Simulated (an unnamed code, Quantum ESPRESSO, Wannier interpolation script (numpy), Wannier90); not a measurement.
**TlBiS2: topological class of the filled bands**

Aim: the topological invariants of the filled bands of TlBiS2 with spin–orbit coupling.

Method: PBE, plane waves, spinors with spin–orbit coupling, in the unnamed code.

### 1. Starting point

The structure is trigonal, space group R-3m (No. 166). The conventional cell has a = 4.104 Å, b = 4.104 Å, c = 21.872 Å, α = 90.00°, β = 90.00°, γ = 120.00°. Nearest to Tl lie 6 S at 3.16 Å. Nearest to Bi lie 6 S at 2.83 Å. S has 3 Bi at 2.83 Å and 3 Tl at 3.16 Å nearest. Farther neighbours and most contacts between anions are not listed.

As a file:

```cif
data_structure
_symmetry_space_group_name_H-M 'R-3m:H'
_symmetry_Int_Tables_number 166
_cell_length_a 4.1041
_cell_length_b 4.1041
_cell_length_c 21.8720
_cell_angle_alpha 90.000
_cell_angle_beta 90.000
_cell_angle_gamma 120.000
_cell_volume 319.05
loop_
_atom_site_label
_atom_site_type_symbol
_atom_site_symmetry_multiplicity
_atom_site_Wyckoff_symbol
_atom_site_fract_x
_atom_site_fract_y
_atom_site_fract_z
_atom_site_occupancy
Tl1 Tl 3 b 0.66667 0.33333 0.83333 1
Bi1 Bi 3 a 0.00000 0.00000 0.00000 1
S1 S 6 c 0.33333 0.66667 0.92907 1
```

The cell is taken from the Crystallography Open Database. 

### 2. SCF on spinors, the unnamed code

Spin–orbit coupling can change the order of the bands, so the run uses two-component states.

File input.yaml:

```yaml
crystal:
  lattice:
    - [2.05205, 1.1847516199, 7.2906666667]
    - [-2.05205, 1.1847516199, 7.2906666667]
    - [0.0, -2.3695032398, 7.2906666667]
  atoms:
    - { symbol: Tl, position: [0.5, 0.5, 0.5] }
    - { symbol: Bi, position: [0.0, 0.0, 0.0] }
    - { symbol: S, position: [0.2624, 0.2624, 0.2624] }
    - { symbol: S, position: [0.7376, 0.7376, 0.7376] }
kpoints:
  mp_grid: { grid: [5, 5, 5] }
  band_path:
    path:
      - [0.0, 0.0, 0.0]
      - [0.5, 0.5, 0.5]
      - [0.8157286232, 0.1842713768, 0.5]
      - [0.5, -0.1842713768, 0.1842713768]
      - [0.5, 0.0, 0.0]
      - [0.0, 0.0, 0.0]
    npoints: 15
scf:
  occupations: { method: fermi_dirac, width: 0.05 }
  n_extra_bands: 14
  max_iter: 120
hamiltonian:
  xc: pbe
  pseudopotentials: { kind: nc_fr }
magnetization:
  noncollinear: true
  spin_orbit: true
basis:
  ecutwfc: 630.0
output:
  write_bands: true
  eigenvalues: true
checkpoint:
  write: ck
```

On the command line:

```
> dft run input.yaml --threads 4 --pin off --max-ram 9216MiB --backend cpu --events-out ev --progress --plain --runs-dir out
```

Numbers of over 12 decimals in the logs are rounded to 6 here.

The log of the run:

```text
Warning: basis.ecutwfc = 630 eV is below the records' recommended 897.975746 eV, and the density's cutoff is lower with it unless basis.ecutrho_ratio is high enough to keep the records' density cutoff: compare with a run at a higher cutoff
[...]
k-point 0: bands = [... 36 lower, 6.5046, 6.5046, 8.0904, 8.0904, 8.1833, 8.1833, 9.8262, 9.8262, ... 10 higher]
  k-point 1: bands = [... 36 lower, 6.8329, 6.8329, 7.1688, 7.1688, 9.3732, 9.3732, 10.5999, 10.5999, ... 10 higher]
  k-point 2: bands = [... 36 lower, 6.2173, 6.2173, 6.3784, 6.3784, 9.9884, 9.9884, 10.6101, 10.6101, ... 10 higher]
  k-point 18: bands = [... 36 lower, 6.9869, 6.9869, 7.7015, 7.7015, 8.9684, 8.9684, 10.3860, 10.3860, ... 10 higher]
[key lines of the parts left out:]
SCF converged after 8 iterations
Magnetization: |M| = 0.0000 μB,  M = (+0.0000, +0.0000, +0.0000) μB
Free energy (F): -4473.963049 eV
Fermi energy:    8.137152 eV
```

It took 41 s on 4 threads of Intel Xeon at 2.70GHz, shared host; peak memory 1.2 GiB.

This step gave:

```yaml
fermi_energy: 8.137 eV
gap_the_smaller_of_mesh_and_path: 0.093 eV
```

The run, held to time reversal, converged; its Fermi energy lies at 8.14 eV on this program's zero.

The cutoff lies under the one recommended for these potentials, to save time; total energies need not be converged at it.

### 3. Topological invariants

The run restarts from the converged density, follows the filled states over planes of the zone, and reads parities where the symmetry of the state allows it.

input.yaml, the sections that differ from step 2:

```yaml
kpoints:
  mp_grid: { grid: [5, 5, 5] }
checkpoint:
  read: ck
output:
  topological_invariants: true
# crystal, scf, hamiltonian, magnetization, basis: as in step 2
```

The log of the run:

```text
[...]
Crystal: 4 atoms, lattice volume = 106.349 Å³
Basis set: ecut = 630 eV, 3845 PW (Γ), FFT grids on a1−a3, a2−a3, a3
Bands: 54, of which v1, the nominal top of the filled ones, is band 40 counted from 1 (39 counted from 0)
Symmetry: 12 space group operations + 12 with time reversal
[...]
k-points: 19 of 125
[...]
Z2 = 1;(000), z4 = 1
  bands 40 and 41 are separated throughout the zone, as estimated from the states at the SCF's k-points
  smallest direct gap kept (no minimum is searched for): 0.0929 eV, known to 3.0e-4 eV, at k = (0.0000, 0.0000, 0.0000) in reciprocal vectors
  plane       ν
  k1 = 0      1
  k1 = 1/2    0
  k2 = 0      1
  k2 = 1/2    0
  k3 = 0      1
  k3 = 1/2    0
[key lines of the parts left out:]
Converged-ψ floor refinement (derivative, response, wavefunction or occupation consumer): ⟨swp⟩=8.4  Hψ=4879  notcnv=0
SCF converged after 3 iterations
Magnetization: |M| = 0.0000 μB,  M = (+0.0000, +0.0000, +0.0000) μB
Free energy (F): -4473.963049 eV
Fermi energy:    8.137123 eV
```

Run time: 3 min. Hardware: 4 threads; peak memory 1.7 GiB.

Planes of the zone:

```tsv
normal	place	result
b1	centre	ν = 1
b1	face	ν = 0
b2	centre	ν = 1
b2	face	ν = 0
b3	centre	ν = 1
b3	face	ν = 0
```

Odd-parity filled bands at the time-reversal-invariant points:

```tsv
k	odd bands
(0.0, 0.0, 0.0)	10
(0.0, 0.0, 0.5)	20
(0.0, 0.5, 0.0)	20
(0.0, 0.5, 0.5)	8
(0.5, 0.0, 0.0)	20
(0.5, 0.0, 0.5)	8
(0.5, 0.5, 0.0)	8
(0.5, 0.5, 0.5)	20
```

A strong index of 1 means protected surface states on every face.

### 4. Outcome

| Quantity | Value |
| --- | --- |
| direct gap between filled and empty bands | open |
| Z₂ indices | 1;(000) |
| Z₄ index from parities | 1 |

What this shows: A strong index of 1 means protected surface states on every face. Semilocal functionals can invert narrow gaps falsely.

[Logs and program files are shortened in this print: banners, set-up blocks, solver, clock and traceback lines can be left out without a mark of their own.]

[Logs are printed without paths, hosts, clocks, repeated set-up lines and the standing remarks that a program may print on its own settings, such as how far it seeks lower states.]

[Hosts, paths, dates, database ids (printed as entryN), source tags and the programs' standing remarks are cut or masked in the printed files.]

[Where a cell is said to come from a database of computed structures, the database is the Materials Project.]

[Lattice constants of own cells that a recipe calls measured were typed without a cited source.]

[This study's Quantum ESPRESSO runs used version 7.5.]
